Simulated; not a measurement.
# The (110) face of hcp Be (28-atom slab): surface electronic structure, part 2 of 5

Wanted: the bands by layer, the work function or ionisation potential, and valence spectra of the (110) face of hcp Be (28-atom slab).

DFT, PBEsol, plane-wave PAW, default files, scalar-relativistic.

So far, work function, upper face (eV): step 2 (relaxation) 3.98.

## Step 3: Bands by layer

The main run: bands along the zone's path, each state's share in the top and middle regions, the DOS and the planar potential.

Input file input.yaml:

```yaml
crystal:
  lattice:
    - [3.5842, 0.0, 0.0]
    - [0.0, 3.9582557106, 0.0]
    - [0.0, 0.0, 28.8544500001]
  atoms:
    - { symbol: Be, position: [0.75, 0.3379739442, 0.7517695235] }
    - { symbol: Be, position: [0.25, 0.6620260558, 0.7517695235] }
    - { symbol: Be, position: [0.75, 0.840598855, 0.7173497044] }
    - { symbol: Be, position: [0.25, 0.159401145, 0.7173497044] }
    - { symbol: Be, position: [0.75, 0.3330363298, 0.6771898146] }
    - { symbol: Be, position: [0.25, 0.6669636702, 0.6771898146] }
    - { symbol: Be, position: [0.75, 0.8346203373, 0.6374823322] }
    - { symbol: Be, position: [0.25, 0.1653796627, 0.6374823322] }
    - { symbol: Be, position: [0.75, 0.333333333, 0.599001194] }
    - { symbol: Be, position: [0.25, 0.666666667, 0.599001194] }
    - { symbol: Be, position: [0.75, 0.833333333, 0.559400716] }
    - { symbol: Be, position: [0.25, 0.166666667, 0.559400716] }
    - { symbol: Be, position: [0.75, 0.333333333, 0.519800239] }
    - { symbol: Be, position: [0.25, 0.666666667, 0.519800239] }
    - { symbol: Be, position: [0.75, 0.833333333, 0.480199761] }
    - { symbol: Be, position: [0.25, 0.166666667, 0.480199761] }
    - { symbol: Be, position: [0.75, 0.333333333, 0.440599284] }
    - { symbol: Be, position: [0.25, 0.666666667, 0.440599284] }
    - { symbol: Be, position: [0.75, 0.833333333, 0.400998806] }
    - { symbol: Be, position: [0.25, 0.166666667, 0.400998806] }
    - { symbol: Be, position: [0.75, 0.3346203373, 0.3625176678] }
    - { symbol: Be, position: [0.25, 0.6653796627, 0.3625176678] }
    - { symbol: Be, position: [0.75, 0.8330363298, 0.3228101854] }
    - { symbol: Be, position: [0.25, 0.1669636702, 0.3228101854] }
    - { symbol: Be, position: [0.75, 0.340598855, 0.2826502956] }
    - { symbol: Be, position: [0.25, 0.659401145, 0.2826502956] }
    - { symbol: Be, position: [0.75, 0.8379739442, 0.2482304765] }
    - { symbol: Be, position: [0.25, 0.1620260558, 0.2482304765] }
kpoints:
  mp_grid: { grid: [10, 10, 1] }
scf:
  occupations: { method: fermi_dirac, width: 0.05 }
  n_extra_bands: 20
hamiltonian:
  xc: pbesol
  pseudopotentials: { kind: paw }
output:
  forces: true
  write_potential: true
  volumetric_format: []
  efg: { contact_densities: true }
  dos:
    projected:
      site_lists:
        layer_1: [0, 1]
        layer_2: [2, 3]
        layer_3: [4, 5]
        middle: [10, 11, 12, 13, 14, 15, 16, 17]
        other_layers: [6, 7, 8, 9, 18, 19, 20, 21, 22, 23, 24, 25, 26, 27]
    de: 0.05
    e_range: [-30, 12]
    method: { smearing: { sigma: 0.15, scheme: gaussian } }
  eigenstates:
    kpoints:
      - [0.5, 0.0, 0.0]
      - [0.45, 0.0, 0.0]
      - [0.4, 0.0, 0.0]
      - [0.35, 0.0, 0.0]
      - [0.3, 0.0, 0.0]
      - [0.25, 0.0, 0.0]
      # [... 28 more points ...]
      - [0.5, 0.125, 0.0]
      - [0.5, 0.0625, 0.0]
    e_range: [-8.0, 4.0]
    unfold:
      supercell_matrix: [[1, 0, 0], [0, 1, 0], [0, 0, 1]]
      layers:
        axis: 3
        edges: [0.109604, 0.342663, 0.405564, 0.594436, 0.657334, 0.890394]
```

Run with:

```bash
$ dft run input.yaml --threads 4 --pin off --max-ram 10240MiB --backend cpu --events-out ev --progress --plain --runs-dir out
```

Numbers of over 12 decimals in the logs are rounded to 6 here.

Log:

```text
[...]
Crystal: 28 atoms, lattice volume = 409.363 Å³
Basis set: ecut = 420 eV, 7947 PW (Γ), exchange–correlation on 48×54×400 points (8 copies of the dense FFT grid, shifted against one another)
Bands: 48, of which v1, the nominal top of the filled ones, is band 28 counted from 1 (27 counted from 0)
Symmetry: 8 space group operations
[...]
k-points: 36 of 100
[...]
SCF iter   1: F=—  HF=-2525.716889 eV  |F-HF|=—  |Δ(HF+E_count)|=         —  Δρ=2.48e-3  dr2=7.80e-1  ethr=1.77e-3  ⟨swp⟩=13.2  Hψ=14604  notcnv=0  defer=144
[...]
SCF iter   7: F=-2525.677963 eV  HF=-2525.677963 eV  |F-HF|=4.32e-9  |Δ(HF+E_count)|=   1.95e-8  Δρ=9.23e-7  dr2=1.38e-8  ethr=1.79e-10  ⟨swp⟩=12.7  Hψ=11260  notcnv=0
SCF 1 converged in 7 iterations: F = -2525.677963 eV  dr2 = 1.38e-8
[...]
NSCF: frozen V_eff on 36 k-points
[...]
SCF converged after 7 iterations
Free energy (F): -2525.677963 eV
[...]
Internal energy: -2525.652438 eV  (E = F + TS)
E sigma→0 (E₀):  -2525.665201 eV
Entropy (-TS):   -0.025525 eV (-0.912 meV/atom)
Fermi energy:    2.606605 eV
[...]
--- Forces (eV/Å), atoms counted from 1 ---
  atom   1  Be     0.00000000     0.00059602     0.00621434
  atom   2  Be     0.00000000    -0.00059602     0.00621434
  atom   3  Be     0.00000000    -0.01050482    -0.00751555
  atom   4  Be     0.00000000     0.01050482    -0.00751555
  atom   5  Be     0.00000000     0.01387374     0.00948283
  atom   6  Be    -0.00000000    -0.01387374     0.00948283
  atom   7  Be    -0.00000000     0.00090626     0.01713944
  atom   8  Be     0.00000000    -0.00090626     0.01713944
  atom   9  Be     0.00000000     0.08015265    -0.12899340
  atom  10  Be     0.00000000    -0.08015265    -0.12899340
  atom  11  Be     0.00000000    -0.01334987    -0.04063504
  atom  12  Be     0.00000000     0.01334987    -0.04063504
  atom  13  Be     0.00000000     0.00708444    -0.01069051
  atom  14  Be     0.00000000    -0.00708444    -0.01069051
  atom  15  Be     0.00000000     0.00708444     0.01069051
  atom  16  Be     0.00000000    -0.00708444     0.01069051
  atom  17  Be     0.00000000    -0.01334987     0.04063504
  atom  18  Be     0.00000000     0.01334987     0.04063504
  atom  19  Be     0.00000000     0.08015265     0.12899340
  atom  20  Be     0.00000000    -0.08015265     0.12899340
  atom  21  Be    -0.00000000     0.00090626    -0.01713944
  atom  22  Be     0.00000000    -0.00090626    -0.01713944
  atom  23  Be     0.00000000     0.01387374    -0.00948283
  atom  24  Be    -0.00000000    -0.01387374    -0.00948283
  atom  25  Be     0.00000000    -0.01050482     0.00751555
  atom  26  Be     0.00000000     0.01050482     0.00751555
  atom  27  Be     0.00000000     0.00059602    -0.00621434
  atom  28  Be     0.00000000    -0.00059602    -0.00621434
  max |Σ_I F_I| component: 5.55e-17 eV/Å
--- PAW observables at the nuclei: V_zz in 10²¹ V/m², potentials from the cell's mean, atoms counted from 1 ---
  atom   1  Be V_zz =    +0.813099   η = 0.0887   by run symmetry: allowed
            electrostatic potential = -236.397065 V   contact ρ = 235.976011 e/Å³
  atom   2  Be V_zz =    +0.813099   η = 0.0887   by run symmetry: allowed
            electrostatic potential = -236.397065 V   contact ρ = 235.976011 e/Å³
  atom   3  Be V_zz =    +0.149139   η = 0.2724   by run symmetry: allowed
            electrostatic potential = -237.260028 V   contact ρ = 235.766962 e/Å³
  atom   4  Be V_zz =    +0.149139   η = 0.2724   by run symmetry: allowed
            electrostatic potential = -237.260028 V   contact ρ = 235.766962 e/Å³
  atom   5  Be V_zz =    -0.044562   η = 0.7068   by run symmetry: allowed
            electrostatic potential = -236.742717 V   contact ρ = 235.669014 e/Å³
  atom   6  Be V_zz =    -0.044562   η = 0.7068   by run symmetry: allowed
            electrostatic potential = -236.742717 V   contact ρ = 235.669014 e/Å³
  atom   7  Be V_zz =    +0.045128   η = 0.1413   by run symmetry: allowed
            electrostatic potential = -236.798998 V   contact ρ = 235.683254 e/Å³
  atom   8  Be V_zz =    +0.045128   η = 0.1413   by run symmetry: allowed
            electrostatic potential = -236.798998 V   contact ρ = 235.683254 e/Å³
  atom   9  Be V_zz =    -0.040119   η = 0.6528   by run symmetry: allowed
            electrostatic potential = -236.760747 V   contact ρ = 235.661668 e/Å³
  atom  10  Be V_zz =    -0.040119   η = 0.6528   by run symmetry: allowed
            electrostatic potential = -236.760747 V   contact ρ = 235.661668 e/Å³
  atom  11  Be V_zz =    +0.028597   η = 0.7048   by run symmetry: allowed
            electrostatic potential = -236.734613 V   contact ρ = 235.658368 e/Å³
  atom  12  Be V_zz =    +0.028597   η = 0.7048   by run symmetry: allowed
            electrostatic potential = -236.734613 V   contact ρ = 235.658368 e/Å³
  atom  13  Be V_zz =    -0.029760   η = 0.9764   by run symmetry: allowed
            electrostatic potential = -236.735143 V   contact ρ = 235.656275 e/Å³
  atom  14  Be V_zz =    -0.029760   η = 0.9764   by run symmetry: allowed
            electrostatic potential = -236.735143 V   contact ρ = 235.656275 e/Å³
  atom  15  Be V_zz =    -0.029760   η = 0.9764   by run symmetry: allowed
            electrostatic potential = -236.735143 V   contact ρ = 235.656275 e/Å³
  atom  16  Be V_zz =    -0.029760   η = 0.9764   by run symmetry: allowed
            electrostatic potential = -236.735143 V   contact ρ = 235.656275 e/Å³
  atom  17  Be V_zz =    +0.028597   η = 0.7048   by run symmetry: allowed
            electrostatic potential = -236.734613 V   contact ρ = 235.658368 e/Å³
  atom  18  Be V_zz =    +0.028597   η = 0.7048   by run symmetry: allowed
            electrostatic potential = -236.734613 V   contact ρ = 235.658368 e/Å³
  atom  19  Be V_zz =    -0.040119   η = 0.6528   by run symmetry: allowed
            electrostatic potential = -236.760747 V   contact ρ = 235.661668 e/Å³
  atom  20  Be V_zz =    -0.040119   η = 0.6528   by run symmetry: allowed
            electrostatic potential = -236.760747 V   contact ρ = 235.661668 e/Å³
  atom  21  Be V_zz =    +0.045128   η = 0.1413   by run symmetry: allowed
            electrostatic potential = -236.798998 V   contact ρ = 235.683254 e/Å³
  atom  22  Be V_zz =    +0.045128   η = 0.1413   by run symmetry: allowed
            electrostatic potential = -236.798998 V   contact ρ = 235.683254 e/Å³
  atom  23  Be V_zz =    -0.044562   η = 0.7068   by run symmetry: allowed
            electrostatic potential = -236.742717 V   contact ρ = 235.669014 e/Å³
  atom  24  Be V_zz =    -0.044562   η = 0.7068   by run symmetry: allowed
            electrostatic potential = -236.742717 V   contact ρ = 235.669014 e/Å³
  atom  25  Be V_zz =    +0.149139   η = 0.2724   by run symmetry: allowed
            electrostatic potential = -237.260028 V   contact ρ = 235.766962 e/Å³
  atom  26  Be V_zz =    +0.149139   η = 0.2724   by run symmetry: allowed
            electrostatic potential = -237.260028 V   contact ρ = 235.766962 e/Å³
  atom  27  Be V_zz =    +0.813099   η = 0.0887   by run symmetry: allowed
            electrostatic potential = -236.397065 V   contact ρ = 235.976011 e/Å³
  atom  28  Be V_zz =    +0.813099   η = 0.0887   by run symmetry: allowed
            electrostatic potential = -236.397065 V   contact ρ = 235.976011 e/Å³
--- Band table (eV; the first three rows and the last of 36) ---
  k-point 0: bands = [... 24 lower, 1.6231, 1.8262, 2.4947, 2.5832, 2.6822, 3.3076, 3.5334, 3.7006, ... 16 higher]
  k-point 1: bands = [... 24 lower, 1.8409, 2.2164, 2.3065, 2.7093, 2.7692, 3.3146, 3.7193, 3.7690, ... 16 higher]
  k-point 2: bands = [... 24 lower, 2.0868, 2.4786, 2.6729, 3.0289, 3.2541, 3.3336, 3.7559, 3.8379, ... 16 higher]
  k-point 35: bands = [... 24 lower, -0.2531, -0.2531, -0.2531, -0.2531, 3.5089, 3.5089, 3.5089, 3.5089, ... 16 higher]
```

The job ended after 40 s (4 threads of Arm Neoverse V2, shared host; peak memory 1.3 GiB; 2.6 min of CPU time).

This step gave:

```
free energy                                    : -2525.6780 eV
energy at zero smearing                        : -2525.6652 eV
smearing term TS                               : 0.02553 eV
Fermi energy                                   : 2.607 eV
zero of energy                                 : Fermi level
share of occupied states in no projected shell : 0.3681 of the occupied states in the window
DOS at the Fermi level                         : 3.146 states/eV/cell
work function, upper face                      : 4.016 eV
work function, lower face                      : 4.016 eV
```

A(k,E), total over k along the path and E. Zero: Fermi level.

Values in eV⁻¹, 12 rows by 16 columns, each cell a mean:
```
1.4 3.3 6.5 6.2 4.3 3.9 3.2 3.3 2.7 3.7 1.9 1.9 2.3 2.5 3.7 1.0
2.4 5.1 2.9 3.9 2.9 4.0 4.0 2.4 4.4 4.0 3.1 3.4 3.4 3.4 4.7 3.0
7.0 3.6 2.0 2.8 6.0 6.2 6.8 7.0 5.8 3.0 2.5 2.5 2.5 2.8 3.5 6.8
3.0 2.0 1.9 3.0 3.5 3.9 5.5 4.3 2.2 1.1 1.5 1.8 1.8 1.5 1.6 3.0
1.7 2.8 3.2 3.3 3.2 3.6 3.3 4.2 3.6 0.7 0.3 0.3 0.3 0.3 0.4 1.1
4.4 4.0 4.1 3.5 3.7 4.0 2.9 4.0 5.1 3.8 0.8 0.4 0.3 0.5 1.8 4.3
4.2 4.6 4.4 4.5 4.4 2.9 3.1 3.3 4.1 5.1 4.2 2.9 2.7 3.4 4.2 4.3
4.6 4.2 3.9 4.3 4.3 3.4 2.3 1.2 1.0 3.8 4.1 3.4 2.7 3.6 4.6 4.5
2.1 2.6 3.7 4.1 3.7 3.0 2.0 1.7 1.8 2.7 4.9 4.6 4.6 4.8 4.6 2.4
1.8 2.0 2.4 1.8 1.5 2.2 1.9 1.4 1.4 1.8 3.9 5.2 5.1 5.2 2.8 2.0
1.9 2.3 2.0 1.0 1.0 1.9 2.1 1.9 1.7 1.8 2.4 5.4 6.4 4.0 2.1 1.9
2.2 2.3 1.1 0.9 0.9 1.0 2.4 2.0 2.2 2.1 2.5 3.9 5.5 3.2 2.3 1.9
```
Columns: k along the path (Å⁻¹) from 0 to 3.34 (not evenly spaced); rows upwards: E (eV) from -7.7 to 3.7.

A(k,E), top over k along the path and E. Zero: Fermi level.

Ten even steps from '_' (0.08 eV⁻¹) to '@' (2.41 eV⁻¹), each cell a mean:
```
__..--++**@@@@@@##--::==------::::++**++__::..........::::::::::----______
........**==::==++##**====--::::++--....::==....________________..==......
....::++--....::--::----------++::......==--::....::::......::::::::==::..
..--**==::......::--::--==****==::::::++==::......................::==--..
##**==............--++==++++##******++++==========----::..::::::--::--++##
==--::..........::==----::----**++==++==----======++**##%%%%####****++====
::..::........----..::::----====----::..______..................____..::::
__......::====::::::::--::----------==::__________________________________
__..::------::::--::::::----::..::==--==--________________________________
----====--::::::::::--==--::..::------====--________________________..----
++==------==------------==::::::::::====++++++..__________________::++++++
--========------======--::::::------..::--====**++--::........--**++------
++==--==--==--========--..::::--::::::--==++++--==++****######++----==++++
--====::----------======--::....__________::----::::::::::::..::----------
..::::--::::::::------::::--::..____________--====--::......::--======::..
........::::----::::::::::..::::::..::::::::--====--::--::::::--==--::....
__..........::::::::::::::::..__..........____..--====--==--==++==..______
..__....::::..__________..........__________....::--==++--==++--..........
__........::....________..::::....__........____..--==++++++==--....______
..__..::..________________..........______....::....==++**++--......::....
..::......__________________..::................::::--==++==--::::::......
::......______________________..::........::::::::::::::..::::--::::..::::
```
Columns: k along the path (Å⁻¹) from 0 to 3.34 (not evenly spaced); rows upwards: E (eV) from -7.7 to 3.7.

A(k,E), middle over k along the path and E. Zero: Fermi level.

Ten even steps from '0' (0.06 eV⁻¹) to '9' (3.20 eV⁻¹), each cell a mean:
```
0012257543343333112213311112222333000
2111443842223321221139232111111119112
1225533551113333112287645766666654821
2378521154233543223782122233333346852
9973111127887876898821111100000011499
6421111124655577756311000000001112346
3222111222334456442100000000000000023
0111122234433345434200000000000000000
1122112432223331443420000000000000001
3333444322233523353442000000000000023
5444343333334222347565200000000001345
3444434343433222233545421000000012333
4335454444441222322265652211111125554
5554445445533222100015344321111364445
3434322333433331000001645555557755653
2122444434443111111112364446564446422
0221123454332210010000136653535664110
2111222210022122210111235555455542222
0211123110013221113222112666666621000
2122220000001311110111222277777212222
1211311000000132112221113337973232111
2213100011111112211122222236663322222
```
Columns: k along the path (Å⁻¹) from 0 to 3.34 (not evenly spaced); rows upwards: E (eV) from -7.7 to 3.7.

Peaks of A(k,E) at the labelled points: for each region the eleven nearest the zero at most, each over 6 % of that point's highest, and the highest may be left out; weight and spread sum the levels within three half widths or 0.3 eV, so near peaks share levels. Peaks of the spectral function, the first 40 of 124 rows:

```
point  weight on  E (eV)  A (1/eV)  weight near the peak  rms spread of levels (eV)
    X      total    -5.4     3.532                     2                          0
    X      total   -4.14     3.919                     2                          0
    X      total   -3.48     4.868                     4                      0.178
    X      total   -3.14     5.559                     6                      0.271
    X      total   -2.86     5.651                     6                      0.261
    X      total   -2.56     5.088                     6                      0.261
    X      total   -1.72     6.885                     6                      0.274
    X      total   -1.16     4.264                     4                      0.264
    X      total    0.38     4.335                     4                      0.247
    X      total    1.42      10.7                    10                      0.236
    X      total    2.76     3.547                     2                          0
    X        top   -7.42     0.874                 0.517                          0
    X        top   -6.52      0.74                 0.416                          0
    X        top    -5.4     0.714                 0.402                          0
    X        top   -4.14     0.872                  0.47                          0
    X        top   -2.84      1.38                 1.501                      0.257
    X        top   -2.54     1.352                 1.086                      0.165
    X        top   -1.72     1.774                 1.503                       0.27
    X        top   -1.16     0.994                 0.934                      0.263
    X        top    0.38     0.932                 0.853                      0.247
    X        top    1.42     2.141                 2.032                      0.239
    X        top    2.76     0.869                 0.499                          0
    X     middle    -5.4     1.198                 0.679                          0
    X     middle   -4.14     1.428                 0.714                          0
    X     middle    -3.5     2.253                 1.517                      0.153
    X     middle   -2.84     1.667                 1.616                      0.249
    X     middle   -2.54     1.629                 1.247                      0.165
    X     middle   -1.72     2.189                 1.808                      0.264
    X     middle   -1.16     1.193                 1.201                      0.262
    X     middle    0.38     1.341                 1.367                      0.244
    X     middle     0.9      2.12                 4.157                      0.378
    X     middle    1.38     3.855                  3.58                      0.234
    X     middle    2.76     1.226                 0.692                          0
    Γ      total   -3.86     4.684                     4                      0.262
    Γ      total   -3.52     4.025                     6                      0.351
    Γ      total   -3.04     5.649                     5                      0.238
    Γ      total   -2.38     5.877                     4                      0.198
    Γ      total    -1.6     4.139                     3                      0.165
    Γ      total   -0.94     3.657                     3                      0.222
    Γ      total   -0.02     5.012                     3                      0.077
```

The DOS has structure finer than the step of the table below, so its rows give means over 0.5 eV, whole bins alone (the curve runs from -13.0 to 3.73 eV). Peaks (eV: height): total -5.47: 7.27, -4.08: 8.24, -2.98: 8.99, -2.38: 10.7, -1.68: 8.20, 2.12: 10.9; Be 2s -6.97: 5.08, -5.47: 5.92, -4.78: 5.20, -2.98: 3.81, -2.38: 3.95, 1.52: 3.75, 2.12: 3.62; Be 2p* -2.38: 6.72, -1.68: 5.79, 2.12: 7.30.

* holds the states left over by the projection beside any projected weight of its own. Table of DOS by E, zero at the Fermi level; means over each step; values in states/eV/cell:

```
E (eV)   total   Be 2s   Be 2p*
 -12.0       0       0        0
 -11.5  0.0225  0.0223   2.0e-4
 -11.0   0.779   0.771  0.00786
 -10.5    1.68    1.66   0.0218
 -10.0    2.35    2.31   0.0400
  -9.5    2.94    2.88   0.0657
  -9.0    3.26    3.16   0.0931
  -8.5    3.86    3.72    0.144
  -8.0    4.04    3.84    0.193
  -7.5    4.48    4.20    0.277
  -7.0    5.03    4.63    0.406
  -6.5    5.13    4.58    0.547
  -6.0    5.58    4.81    0.769
  -5.5    6.50    5.28     1.22
  -5.0    6.01    4.48     1.53
  -4.5    7.34    4.91     2.43
  -4.0    7.62    4.26     3.36
  -3.5    6.74    3.23     3.51
  -3.0    7.94    3.43     4.51
  -2.5    8.81    3.31     5.50
  -2.0    7.25    2.21     5.04
  -1.5    6.56    1.77     4.79
  -1.0    4.07   0.714     3.36
  -0.5    2.70   0.413     2.29
   0.0    2.79   0.359     2.43
   0.5    2.94   0.758     2.18
   1.0    7.79    3.24     4.54
   1.5    8.12    3.43     4.69
   2.0    9.85    3.30     6.55
   2.5    9.20    2.68     6.52
   3.0    5.69    1.09     4.60
```

(Part 2 of 5 ends here.)

[Logs are printed without paths, hosts, clocks, repeated set-up lines and the standing remarks that a program may print on its own settings, such as how far it seeks lower states.]

[Hosts, paths, dates, database ids (printed as entryN), source tags and the programs' standing remarks are cut or masked in the printed files.]

[Maps of the electrostatic potential energy from the program leave out the sawtooth potential of an applied field or a dipole correction, so their vacuum need not be flat; work functions include it.]
